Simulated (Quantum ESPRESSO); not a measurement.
# BaCoSO: which magnetic order is lowest

Does BaCoSO prefer parallel or opposed moments?

Program: Quantum ESPRESSO 7.5. Level of theory: PBE with U = 3.5 eV on Co d (ortho-atomic projectors); plane waves with GBRV 1.5 PBE potentials, no spin-orbit coupling. Results are calculated unless marked as measured.

### Step 1. Starting point

Symmetry: Cmcm, No. 63, orthorhombic system. The conventional cell has a = 4.035 Å, b = 12.914 Å, c = 6.180 Å, α = 90.00°, β = 90.00°, γ = 90.00°. Nearest to Ba lie 4 O at 2.93 Å and 5 S at 3.24 to 3.93 Å and 7 Co at 3.36 to 3.77 Å. Co has 2 O at 1.97 Å and 2 S at 2.37 Å nearest. Nearest to S lie 2 Co at 2.37 Å and 5 Ba at 3.24 to 3.93 Å. Nearest to O lie 2 Co at 1.97 Å and 4 Ba at 2.93 Å. Farther neighbours and most contacts between anions are not listed.

The cell comes from Materials Project 2023-11-01, a database of computed structures, and need not be the stable phase.

### Step 2. Run 1, typed as ferro ++

The signs are those of the starting moments on the seeded atoms, the atoms that are given a moment.

pw.in reads:

```
&CONTROL
  calculation = 'scf'
  prefix = 'pwscf'
  outdir = './tmp'
  pseudo_dir = './pseudo'
  disk_io = 'nowf'
/
&SYSTEM
  ibrav = 0
  celldm(1) = 8
  nat = 8
  ntyp = 4
  ecutwfc = 40
  ecutrho = 280
  nbnd = 54
  occupations = 'smearing'
  smearing = 'fd'
  degauss = 0.00367493
  nspin = 2
  starting_magnetization(1) = 0
  starting_magnetization(2) = 0.1765
  starting_magnetization(3) = 0
  starting_magnetization(4) = 0
/
&ELECTRONS
  conv_thr = 1.6d-08
  electron_maxstep = 150
  mixing_beta = 0.3
/
ATOMIC_SPECIES
Ba    137.3270 ba_pbe_v1.uspp.F.UPF
Co     58.9332 co_pbe_v1.2.uspp.F.UPF
S      32.0600 s_pbe_v1.4.uspp.F.UPF
O      15.9990 o_pbe_v1.2.uspp.F.UPF
CELL_PARAMETERS alat
   0.4766149123648   -1.5252208681147    0.0000000000000
   0.4766149123648    1.5252208681147    0.0000000000000
   0.0000000000000    0.0000000000000    1.4597057168843
ATOMIC_POSITIONS crystal
Ba      0.6136220000    0.3863780000    0.2500000000
Ba      0.3863780000    0.6136220000    0.7500000000
Co      0.9056390000    0.0943610000    0.2500000000
Co      0.0943610000    0.9056390000    0.7500000000
S       0.3095670000    0.6904330000    0.2500000000
S       0.6904330000    0.3095670000    0.7500000000
O       0.0000000000    0.0000000000    0.5000000000
O       0.0000000000    0.0000000000    0.0000000000
K_POINTS automatic
6 6 4 0 0 0
HUBBARD {ortho-atomic}
U Co-3d 3.5000
```

On the command line:

```
$ OMP_NUM_THREADS=1 mpirun -n 8 pw.x -nk 8 -in pw.in > pw.out
```

Output:

```text
Program PWSCF v.7.5 starts

     Message from routine setup:
     using ibrav=0 with symmetry is DISCOURAGED, use correct ibrav instead

     K-points division:     npool     =       8
     Subspace diagonalization in iterative solution of the eigenvalue problem:

     G-vector sticks info
     --------------------
     sticks:   dense  smooth     PW     G-vecs:    dense   smooth      PW
     Sum        2077    1187    379                85979    37137    6833

     Using Slab Decomposition

     bravais-lattice index     =            0
     lattice parameter (alat)  =       8.0000  a.u.
     unit-cell volume          =    1086.5898 (a.u.)^3
     number of atoms/cell      =            8
     number of atomic types    =            4
     number of electrons       =        78.00
     number of Kohn-Sham states=           54
     kinetic-energy cutoff     =      40.0000  Ry
     charge density cutoff     =     280.0000  Ry
     scf convergence threshold =      1.6E-08
     mixing beta               =       0.3000
     number of iterations used =            8  plain     mixing
     Exchange-correlation= SLA  PW   PBE  PBE
                           (   1   4   3   4   0   0   0)
     Hubbard projectors: ortho-atomic
     Hubbard parameters of DFT+U (Dudarev formulation) in eV:
     U(Co-3d) =  3.5000

     Internal variables: lda_plus_u =T, lda_plus_u_kind = 0

     Internal variables: orbital_resolved =F, hub_pot_fix =F, apply_U = F

     celldm(1)=   8.000000  celldm(2)=   0.000000  celldm(3)=   0.000000
     celldm(4)=   0.000000  celldm(5)=   0.000000  celldm(6)=   0.000000

     crystal axes: (cart. coord. in units of alat)
               a(1) = (   0.476615  -1.525221   0.000000 )
               a(2) = (   0.476615   1.525221   0.000000 )
               a(3) = (   0.000000   0.000000   1.459706 )

     reciprocal axes: (cart. coord. in units 2 pi/alat)
               b(1) = (  1.049065 -0.327821  0.000000 )
               b(2) = (  1.049065  0.327821 -0.000000 )
               b(3) = ( -0.000000  0.000000  0.685070 )

     PseudoPot. # 1 for Ba read from file:
     ba_pbe_v1.uspp.F.UPF
     Pseudo is Ultrasoft + core correction, Zval = 10.0
     Generated by new atomic code, or converted to UPF format
     Using radial grid of  907 points,  7 beta functions with:
                l(1) =   0
                l(2) =   0
                l(3) =   1
                l(4) =   1
                l(5) =   2
                l(6) =   2
                l(7) =   3
     Q(r) pseudized with  6 coefficients,  rinner =    1.700   1.700   1.700
                                                       1.700   1.700   1.700
                                                       1.700

     PseudoPot. # 2 for Co read from file:
     co_pbe_v1.2.uspp.F.UPF
     Pseudo is Ultrasoft + core correction, Zval = 17.0
     Generated by new atomic code, or converted to UPF format
     Using radial grid of  863 points,  6 beta functions with:
                l(1) =   0
                l(2) =   0
                l(3) =   1
                l(4) =   1
                l(5) =   2
                l(6) =   2
     Q(r) pseudized with  8 coefficients,  rinner =    1.200   1.200   1.200
                                                       1.200   1.200

     PseudoPot. # 3 for S  read from file:
     s_pbe_v1.4.uspp.F.UPF
     Pseudo is Ultrasoft + core correction, Zval =  6.0
     Generated by new atomic code, or converted to UPF format
     Using radial grid of  907 points,  6 beta functions with:
                l(1) =   0
                l(2) =   0
                l(3) =   1
                l(4) =   1
                l(5) =   2
                l(6) =   2
     Q(r) pseudized with  8 coefficients,  rinner =    1.300   1.300   1.300
                                                       1.300   1.300

     PseudoPot. # 4 for O  read from file:
     o_pbe_v1.2.uspp.F.UPF
     Pseudo is Ultrasoft + core correction, Zval =  6.0
     Generated by new atomic code, or converted to UPF format
     Using radial grid of  737 points,  5 beta functions with:
                l(1) =   0
                l(2) =   0
                l(3) =   1
                l(4) =   1
                l(5) =   2
     Q(r) pseudized with  8 coefficients,  rinner =    0.900   0.900   0.900
                                                       0.900   0.900

     atomic species   valence    mass     pseudopotential
     Ba               10.00   137.32700     Ba( 1.00)
     Co               17.00    58.93320     Co( 1.00)
     S                 6.00    32.06000     S ( 1.00)
     O                 6.00    15.99900     O ( 1.00)

     Starting magnetic structure
     atomic species   magnetization
     Ba              0.000
     Co              0.176
     S               0.000
     O               0.000

      8 Sym. Ops., with inversion, found ( 4 have fractional translation)

   Cartesian axes

     site n.     atom                  positions (alat units)
         1        Ba     tau(   1) = (   0.4766149  -0.3465973   0.3649264  )
         2        Ba     tau(   2) = (   0.4766149   0.3465973   1.0947793  )
         3        Co     tau(   3) = (   0.4766149  -1.2373781   0.3649264  )
         4        Co     tau(   4) = (   0.4766149   1.2373781   1.0947793  )
         5        S      tau(   5) = (   0.4766149   0.5809048   0.3649264  )
         6        S      tau(   6) = (   0.4766149  -0.5809048   1.0947793  )
         7        O      tau(   7) = (   0.0000000   0.0000000   0.7298529  )
         8        O      tau(   8) = (   0.0000000   0.0000000   0.0000000  )

     number of k points=    39  Fermi-Dirac smearing, width (Ry)=  0.0037
                       cart. coord. in units 2pi/alat
        k(    1) = (   0.0000000   0.0000000   0.0000000), wk =   0.0069444
        k(    2) = (   0.0000000   0.0000000   0.1712674), wk =   0.0138889
        k(    3) = (   0.0000000   0.0000000  -0.3425348), wk =   0.0069444
        k(    4) = (   0.1748442   0.0546369   0.0000000), wk =   0.0277778
        k(    5) = (   0.1748442   0.0546369   0.1712674), wk =   0.0555556
        [... 34 further k-points ...]

     Dense  grid:    85979 G-vectors     FFT dimensions: (  72,  72,  64)

     Smooth grid:    37137 G-vectors     FFT dimensions: (  54,  54,  48)

     Check: negative core charge=   -0.000013
     Generating pointlists ...
     new r_m :   0.2859 (alat units)  2.2874 (a.u.) for type    1
     new r_m :   0.1917 (alat units)  1.5338 (a.u.) for type    2
     new r_m :   0.2308 (alat units)  1.8464 (a.u.) for type    3
     new r_m :   0.1917 (alat units)  1.5338 (a.u.) for type    4

     Initial potential from superposition of free atoms

     starting charge      75.9699, renormalised to      78.0000

     negative rho (up, down):  9.703E-02 9.704E-02

     STARTING HUBBARD OCCUPATIONS:

     =================== HUBBARD OCCUPATIONS ===================
     ------------------------ ATOM    3 ------------------------
     Tr[ns(  3)] (up, down, total) =   5.00000  2.00000  7.00000
     Atomic magnetic moment for atom   3 =   3.00000
     [... lines left out ...]
     ------------------------ ATOM    4 ------------------------
     Tr[ns(  4)] (up, down, total) =   5.00000  2.00000  7.00000
     Atomic magnetic moment for atom   4 =   3.00000
     [... lines left out ...]
     Number of occupied Hubbard levels =   14.0000

     Atomic wfc used for Hubbard projectors are orthogonalized

     Starting wfcs are   68 randomized atomic wfcs

     Self-consistent Calculation

     iteration #  1     ecut=    40.00 Ry     beta= 0.30
     Davidson diagonalization with overlap
     ethr =  1.00E-02,  avg # of iterations =  3.3

     =================== HUBBARD OCCUPATIONS ===================
     ------------------------ ATOM    3 ------------------------
     Tr[ns(  3)] (up, down, total) =   4.65828  0.69517  5.35345
     Atomic magnetic moment for atom   3 =   3.96310
     [... lines left out ...]
     ------------------------ ATOM    4 ------------------------
     Tr[ns(  4)] (up, down, total) =   4.65828  0.69517  5.35345
     Atomic magnetic moment for atom   4 =   3.96310
     [... lines left out ...]
     Number of occupied Hubbard levels =   10.7069

     negative rho (up, down):  9.274E-02 9.081E-02

     total energy              =    -847.05742621 Ry
     estimated scf accuracy    <      10.08795034 Ry

     total magnetization       =     7.12 Bohr mag/cell
     absolute magnetization    =     8.90 Bohr mag/cell

     iteration #  2     ecut=    40.00 Ry     beta= 0.30
     Davidson diagonalization with overlap
     ethr =  1.00E-02,  avg # of iterations =  2.5

     negative rho (up, down):  9.185E-02 9.012E-02

     total energy              =    -848.56063334 Ry
     estimated scf accuracy    <      21.65607250 Ry

     total magnetization       =     1.08 Bohr mag/cell
     absolute magnetization    =     1.11 Bohr mag/cell

     iteration #  3     ecut=    40.00 Ry     beta= 0.30
     Davidson diagonalization with overlap
     ethr =  1.00E-02,  avg # of iterations =  1.9

     negative rho (up, down):  9.071E-02 8.916E-02

     total energy              =    -850.47566813 Ry
     estimated scf accuracy    <       0.36078632 Ry

     total magnetization       =     6.00 Bohr mag/cell
     absolute magnetization    =     6.25 Bohr mag/cell

     [... further iterations left out ...]

     iteration # 17     ecut=    40.00 Ry     beta= 0.30
     Davidson diagonalization with overlap
     ethr =  1.43E-08,  avg # of iterations =  2.4

     negative rho (up, down):  8.680E-02 8.715E-02

     total energy              =    -850.71300716 Ry
     estimated scf accuracy    <       0.00000791 Ry

     total magnetization       =     6.00 Bohr mag/cell
     absolute magnetization    =     6.04 Bohr mag/cell

     iteration # 18     ecut=    40.00 Ry     beta= 0.30
     Davidson diagonalization with overlap
     ethr =  1.01E-08,  avg # of iterations =  2.0

     negative rho (up, down):  8.680E-02 8.714E-02

     total energy              =    -850.71301056 Ry
     estimated scf accuracy    <       0.00000029 Ry

     total magnetization       =     6.00 Bohr mag/cell
     absolute magnetization    =     6.04 Bohr mag/cell

     iteration # 19     ecut=    40.00 Ry     beta= 0.30
     Davidson diagonalization with overlap
     ethr =  3.77E-10,  avg # of iterations =  2.9

     negative rho (up, down):  8.680E-02 8.714E-02

     total energy              =    -850.71301073 Ry
     estimated scf accuracy    <       0.00000004 Ry

     total magnetization       =     6.00 Bohr mag/cell
     absolute magnetization    =     6.04 Bohr mag/cell

     iteration # 20     ecut=    40.00 Ry     beta= 0.30
     Davidson diagonalization with overlap
     ethr =  5.75E-11,  avg # of iterations =  3.5

     negative rho (up, down):  8.680E-02 8.714E-02

     Magnetic moment per site  (integrated on atomic sphere of radius R)
     atom   1 (R=0.286)  charge=  7.0527  magn=  0.0046
     atom   2 (R=0.286)  charge=  7.0527  magn=  0.0046
     atom   3 (R=0.192)  charge= 14.2280  magn=  2.4132
     atom   4 (R=0.192)  charge= 14.2280  magn=  2.4132
     atom   5 (R=0.231)  charge=  4.0285  magn=  0.0720
     atom   6 (R=0.231)  charge=  4.0285  magn=  0.0720
     atom   7 (R=0.192)  charge=  5.3619  magn=  0.1562
     atom   8 (R=0.192)  charge=  5.3619  magn=  0.1562

     End of self-consistent calculation

     =================== HUBBARD OCCUPATIONS ===================
     ------------------------ ATOM    3 ------------------------
     Tr[ns(  3)] (up, down, total) =   4.94039  2.35387  7.29425
     Atomic magnetic moment for atom   3 =   2.58652
     [... lines left out ...]
     ------------------------ ATOM    4 ------------------------
     Tr[ns(  4)] (up, down, total) =   4.94039  2.35387  7.29425
     Atomic magnetic moment for atom   4 =   2.58652
     [... lines left out ...]
     Number of occupied Hubbard levels =   14.5885

     [... lines left out ...]
     the Fermi energy is     9.2251 ev

!    total energy              =    -850.71301078 Ry
     estimated scf accuracy    <          8.2E-09 Ry
     smearing contrib. (-TS)   =      -0.00000001 Ry
     internal energy E=F+TS    =    -850.71301077 Ry

     The total energy is F=E-TS. E is the sum of the following terms:
     one-electron contribution =    -608.84512056 Ry
     hartree contribution      =     339.07829348 Ry
     xc contribution           =    -152.56549723 Ry
     ewald contribution        =    -428.49799722 Ry
     Hubbard energy            =       0.11731075 Ry

     total magnetization       =     6.00 Bohr mag/cell
     absolute magnetization    =     6.04 Bohr mag/cell

     convergence has been achieved in  20 iterations

=------------------------------------------------------------------------------=
   JOB DONE.
=------------------------------------------------------------------------------=
```

The job ended after 2.8 min (8 MPI ranks of Arm Neoverse V1, shared host; peak memory 2.1 GiB).

Spin moment in the atom's sphere by atom:

```csv
atom,spin moment in the atom's sphere (μB)
Ba1,0.00
Ba2,0.00
Co3,2.41
Co4,2.41
S5,0.07
S6,0.07
O7,0.16
O8,0.16
```

Read from the output:

```
smearing term TS       : 1.61e-7 eV
magnetization          : 6 μB
absolute magnetization : 6.037 μB
final state            : ferromagnetic
```

[end of part 1 of 3]

[Logs and program files are shortened in this print: banners, set-up blocks, solver, clock and traceback lines can be left out without a mark of their own.]

[Logs are printed without paths, hosts, clocks, repeated set-up lines and the standing remarks that a program may print on its own settings, such as how far it seeks lower states.]

[Hosts, paths, dates, database ids (printed as entryN), source tags and the programs' standing remarks are cut or masked in the printed files.]

[Where a cell is said to come from a database of computed structures, the database is the Materials Project.]
